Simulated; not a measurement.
# InSbSe3 (model structure): what the settings do to the optical spectrum

Settings are changed, step by step, from a base run on InSbSe3 (model structure). The cell was made here by substitution or stacking, whether or not such a phase is known.

Method: DFT, PBE, plane-wave PAW, default files, scalar-relativistic, independent-particle optical response without local fields.

Most raw output is cut from this account.

## (1) Set-up

The cell holds 5 atoms: 1 Sb, 1 In and 3 Se. Its edges and angles: a = 4.069 Å, b = 4.069 Å, c = 37.045 Å, α = 90.0°, β = 90.0°, γ = 60.0°. All Bi replaced by Sb in a single layer of InBiSe3. Vacuum lies along c. The height across the vacuum is the one that the program set for its solve, not the one typed.

Coordinates:

```cif
data_structure
_symmetry_space_group_name_H-M 'P 1'
_symmetry_Int_Tables_number 1
_cell_length_a 4.0692
_cell_length_b 4.0692
_cell_length_c 37.0453
_cell_angle_alpha 90.000
_cell_angle_beta 90.000
_cell_angle_gamma 60.000
_cell_volume 531.24
loop_
_atom_site_label
_atom_site_type_symbol
_atom_site_fract_x
_atom_site_fract_y
_atom_site_fract_z
_atom_site_occupancy
Sb1 Sb 0.33333 0.33333 0.25946 1
In2 In 0.66667 0.66667 0.36110 1
Se3 Se 0.00000 0.00000 0.31266 1
Se4 Se 0.66667 0.66667 0.21708 1
Se5 Se 0.33333 0.33333 0.39585 1
```

## (2) Relaxation

The structure was built or cut out here, so it is relaxed before any spectrum is computed.

This step: DFT, PBE, plane-wave PAW, default files, scalar-relativistic, relaxation.

File input.yaml:

```yaml
crystal:
  lattice:
    - [4.06922514, 0.0, 0.0]
    - [2.03461258, 3.52405235, 0.0]
    - [0.0, 0.0, 22.70622217]
  atoms:
    - { symbol: Sb, position: [0.33333333, 0.33333333, 0.4233143] }
    - { symbol: In, position: [0.66666667, 0.66666667, 0.58913336] }
    - { symbol: Se, position: [0.0, 0.0, 0.51010379] }
    - { symbol: Se, position: [0.66666667, 0.66666667, 0.35416657] }
    - { symbol: Se, position: [0.33333333, 0.33333333, 0.64583343] }
  periodic: [true, true, false]
kpoints:
  mp_grid: { grid: [8, 8, 1] }
scf:
  occupations: { method: fermi_dirac, width: 0.05 }
hamiltonian:
  xc: pbe
  pseudopotentials: { kind: paw }
output:
  forces: true
  stress: true
relax:
  f_tol: 0.02
  max_steps: 50
  cell: {}
```

On the command line:

```
> dft run input.yaml --threads 4 --pin off --max-ram 8192MiB --backend cpu --events-out ev --progress --plain --runs-dir out
```

Run time: 28 s. Hardware: 4 threads of Intel Xeon Platinum 8175M at 2.50GHz (Skylake/Cascade Lake), shared host; peak memory 1.1 GiB.

With the open boundary the program solves in a cell lengthened to 37.0 Å along the normal; volumes below are of that cell.

The steps of the relaxation:

```
step  energy less that of the first step (eV)  largest force component (eV/Å)  volume (Å³)
   1                                   0.0000                          0.3748       531.24
   2                                   0.0164                          0.4592       526.41
   3                                  -0.0224                          0.0299       528.27
   4                                  -0.0226                          0.0107       527.53
  5*                                  -0.0225                          0.0106       527.53
```

Relaxation steps marked * repeat the geometry before them on a plane-wave basis chosen anew for their cell, so energy and pressure can jump there. Relaxation step 2 was tried and not accepted.

The run keeps the 6 symmetry operations that it works with, so distortions that break them were not tested.

```
cell as run  before  after  change
      a (Å)   4.069  4.055  -0.3 %
      b (Å)   4.069  4.055  -0.3 %
```

The atoms that moved most (Å, along periodic axes as changes of fractional coordinates times the final cell, across vacuum about the mean position):

```
atom     dx     dy      dz  length
 Se3  0.000  0.000  -0.062   0.062
 Se4  0.000  0.000   0.045   0.045
 Se5  0.000  0.000   0.019   0.019
 In2  0.000  0.000  -0.018   0.018
 Sb1  0.000  0.000   0.016   0.016
```

The relaxation ends with a largest force component of 0.011 eV/Å.

## (3) Spectrum

With the density converged, the vertical transitions are summed over the zone.

This step: DFT, PBE, plane-wave PAW, default files, scalar-relativistic, independent-particle optical response without local fields.

File input.yaml:

```yaml
crystal:
  lattice:
    - [4.0550170625, -5.8e-09, 0.0]
    - [2.0275085363, 3.5117477861, 0.0]
    - [0.0, 0.0, 37.0453050456]
  atoms:
    - { symbol: Sb, position: [0.3333333333, 0.3333333333, 0.2598948098] }
    - { symbol: In, position: [0.6666666667, 0.6666666667, 0.3606115209] }
    - { symbol: Se, position: [0.0, 0.0, 0.3109838436] }
    - { symbol: Se, position: [0.6666666667, 0.6666666667, 0.2182845112] }
    - { symbol: Se, position: [0.3333333333, 0.3333333333, 0.3963757266] }
  periodic: [true, true, false]
kpoints:
  mp_grid: { grid: [8, 8, 1] }
scf:
  occupations: { method: fixed }
hamiltonian:
  xc: pbe
  pseudopotentials: { kind: paw }
output:
  optics:
    e_range: [0, 15]
    de: 0.05
    sigma: 0.05
    nscf_kmesh: { grid: [12, 12, 1] }
    bands: { spectra_wanted_up_to: 15 }
```

The job ended after 2 min (4 threads; peak memory 2.2 GiB; 7.5 min of CPU time).

Read-outs, printed or worked out from the files:

| Property | Result |
| --- | --- |
| static polarisability along x | 13.19 Å |
| onset (0.5 % absorbance, or the direct gap if higher) | 1.232 eV |
| strongest absorbance peak | 3.091 eV |
| peak absorbance | 38.42 % |
| least direct gap on the mesh | 1.232 eV |
| bands summed | 132 |
| spectra valid up to | 22.09 eV |
| program's estimate of the k-sum error in Im epsilon | 0.08 % |
| electrons in the f-sum | 32.04 |

The absorbance of the free sheet, E ∥ x or y has structure finer than the step of the table below, so its rows give means over 0.5 eV, whole bins alone (the curve runs from 0 to 15 eV). Peaks (eV: height): 1.70: 20.5, 2.45: 21.4, 3.10: 38.3, 3.85: 25.4, 5.40: 17.9, 7.50: 20.7.

Table of absorbance of the free sheet, E ∥ x or y by photon energy; means over each step:

```
photon energy (eV)  absorbance of the free sheet, E ∥ x or y (%)
               0.5                                             0
               1.0                                        0.0863
               1.5                                          11.7
               2.0                                          14.2
               2.5                                          16.4
               3.0                                          26.6
               3.5                                          22.2
               4.0                                          17.9
               4.5                                          15.0
               5.0                                          9.96
               5.5                                          12.7
               6.0                                          10.0
               6.5                                          10.2
               7.0                                          13.0
               7.5                                          16.6
               8.0                                          14.2
               8.5                                          11.3
               9.0                                          9.36
               9.5                                          8.51
              10.0                                          7.95
              10.5                                          6.88
              11.0                                          6.70
              11.5                                          6.33
              12.0                                          5.57
              12.5                                          5.07
              13.0                                          4.60
              13.5                                          4.19
              14.0                                          3.93
              14.5                                          3.34
```

## (4) Coarser mesh, 6×6×1

A change of the response mesh tests the sum over the zone.

input.yaml: that of step 3 with these lines changed.

```diff
@@ -24,3 +24,3 @@
     sigma: 0.05
-    nscf_kmesh: { grid: [12, 12, 1] }
+    nscf_kmesh: { grid: [6, 6, 1] }
     bands: { spectra_wanted_up_to: 15 }
```

Run time: 54 s. Hardware: 4 threads; peak memory 1.9 GiB.

This step gave:

- strongest absorbance peak: 3.090 eV
- peak absorbance: 38.36 %
- spectra valid up to: 22.15 eV
- program's estimate of the k-sum error in Im epsilon: 0.22 %
- electrons in the f-sum: 32.05

The absorbance of the free sheet has structure finer than the step of the table below, so its rows give means over 0.5 eV, whole bins alone (the curve runs from 0 to 15 eV). Peaks (eV: height): base run 1.70: 20.5, 2.45: 21.4, 3.10: 38.3, 3.85: 25.4, 5.40: 17.9, 7.50: 20.7; coarser mesh, 6×6×1 1.70: 20.5, 2.45: 21.4, 3.10: 38.3, 3.85: 25.4, 5.40: 17.9, 7.50: 20.7.

The runs together. The absorbance of the free sheet by photon energy; means over each step:

```
photon energy (eV)  base run (%)  coarser mesh, 6×6×1 (%)
               0.5             0                        0
               1.0        0.0863                   0.0865
               1.5          11.7                     11.6
               2.0          14.2                     14.2
               2.5          16.4                     16.5
               3.0          26.6                     26.6
               3.5          22.2                     22.2
               4.0          17.9                     17.9
               4.5          15.0                     15.0
               5.0          9.96                     9.96
               5.5          12.7                     12.7
               6.0          10.0                     10.0
               6.5          10.2                     10.2
               7.0          13.0                     13.0
               7.5          16.6                     16.6
               8.0          14.2                     14.2
               8.5          11.3                     11.3
               9.0          9.36                     9.36
               9.5          8.51                     8.51
              10.0          7.95                     7.95
              10.5          6.88                     6.88
              11.0          6.70                     6.70
              11.5          6.33                     6.33
              12.0          5.57                     5.57
              12.5          5.07                     5.06
              13.0          4.60                     4.61
              13.5          4.19                     4.19
              14.0          3.93                     3.93
              14.5          3.34                     3.34
```

The static polarisability stays at 13.2 Å, the least direct gap stays at 1.23 eV, the onset stays at 1.23 eV and the strongest peak stays at 3.09 eV, in 45 % of the base run's time.

## (5) Summary of results

| Quantity | Value |
| --- | --- |
| static polarisability along x | 13.2 Å |
| onset (0.5 % absorbance, or the direct gap if higher) | 1.23 eV |
| strongest absorbance peak | 3.09 eV |
| peak absorbance | 38.4 % |

In words: The static polarisability changes by under 1 % in “coarser mesh, 6×6×1”. In the base run the highest peak of the absorbance is 38.4 % of normally incident light, at 3.09 eV (E ∥ x, up to 15 eV). Excitons and phonon-assisted transitions are missing, and so are local fields; PBE gaps are as a rule too small, which pulls the onset down and the polarisability up. In the base run ε includes the program's bounded estimate of what the bands above those summed add. Spin-orbit coupling is left out although heavy atoms are present. In the base run the cell is 37.0 Å high, and the in-plane polarisability is (ε − 1) times that height over 4π; a run in another cell uses its own height.

[Logs are printed without paths, hosts, clocks, repeated set-up lines and the standing remarks that a program may print on its own settings, such as how far it seeks lower states.]

[Hosts, paths, dates, database ids (printed as entryN), source tags and the programs' standing remarks are cut or masked in the printed files.]
